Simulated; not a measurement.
System: EuAl2Si2, space group P-3m1.

The structure is trigonal, space group P-3m1 (No. 164). Conventional cell: a = 4.181 Å, b = 4.181 Å, c = 7.259 Å, α = 90.00°, β = 90.00°, γ = 120.00°. Nearest to Eu lie 6 Si at 3.07 Å. Al has 4 Si at 2.54 to 2.67 Å nearest. Nearest to Si lie 4 Al at 2.54 to 2.67 Å and 3 Eu at 3.07 Å. Farther neighbours are not listed.

```xyz
10
Lattice="4.1810 0.0000 0.0000 -4.1810 7.2417 0.0000 0.0000 0.0000 7.2590" Properties=species:S:1:pos:R:3 pbc="T T T"
Eu    0.0000    0.0000    0.0000
Eu   -2.0905    3.6209    0.0000
Al    0.0000    2.4139    4.5717
Al   -2.0905    6.0348    4.5717
Al    2.0905    1.2070    2.6873
Al    0.0000    4.8278    2.6873
Si    0.0000    2.4139    1.8997
Si   -2.0905    6.0348    1.8997
Si    2.0905    1.2070    5.3593
Si    0.0000    4.8278    5.3593
```

Computed with an electronic-structure code: PBEsol with U = 7.8 eV on Eu f; plane-wave spin-polarised DFT, collinear, default PAW files, self-consistent single point. Settings: cutoff 420 eV, 12×6×6 k-mesh, Fermi-Dirac occupations, smearing width 0.05 eV, search for lower states off, initial order antiferro q=(0,1/2,0) +-, supercell matrix ([1, 0, 0], [0, 2, 0], [0, 0, 1]), start orbitals atoms, PAW set soft 2, starting moments 7 -7 0 0 0 0 0 0 0 0 μB. Functional: PBEsol with U = 7.8 eV on Eu f. The cell is a database entry; whether it is the phase that this substance takes at low temperature was not checked, so the results belong to this structure alone. The program's own search for lower states was off in the run that this rests on. The 4f shell is half filled, so it carries no orbital moment to first order.

Give the site moment at this level of theory.

By Hund's rule a half-filled 4f shell holds seven parallel spins, so Eu carries about 7 μB. Opposed moments of equal size cancel, so the cell has no net moment. Symmetry leaves 3 kinds of site among the 10 atoms, and equivalent atoms carry values of equal size. Of the site moment by atom, the largest in size is 6.90 μB, on Eu1.

Site moment by atom:

```csv
atom,site moment (μB)
Eu1,6.90
Eu2,-6.90
Al3,0.00
Al4,0.00
Al5,0.00
Al6,0.00
Si7,0.00
Si8,0.00
Si9,0.00
Si10,0.00
```

Measured cost: 94 s on 4 threads of Arm Neoverse V2, shared host (SCF, PBEsol+U, spin-polarised, EuAl2Si2, 10 atoms, k-mesh 12×6×6, cutoff 420 eV).

[Logs and program files are shortened in this print: banners, set-up blocks, solver, clock and traceback lines can be left out without a mark of their own.]

[Logs are printed without paths, hosts, clocks, repeated set-up lines and the standing remarks that a program may print on its own settings, such as how far it seeks lower states.]

[Hosts, paths, dates, database ids (printed as entryN), source tags and the programs' standing remarks are cut or masked in the printed files.]

[Where a cell is said to come from a database of computed structures, the database is the Materials Project.]
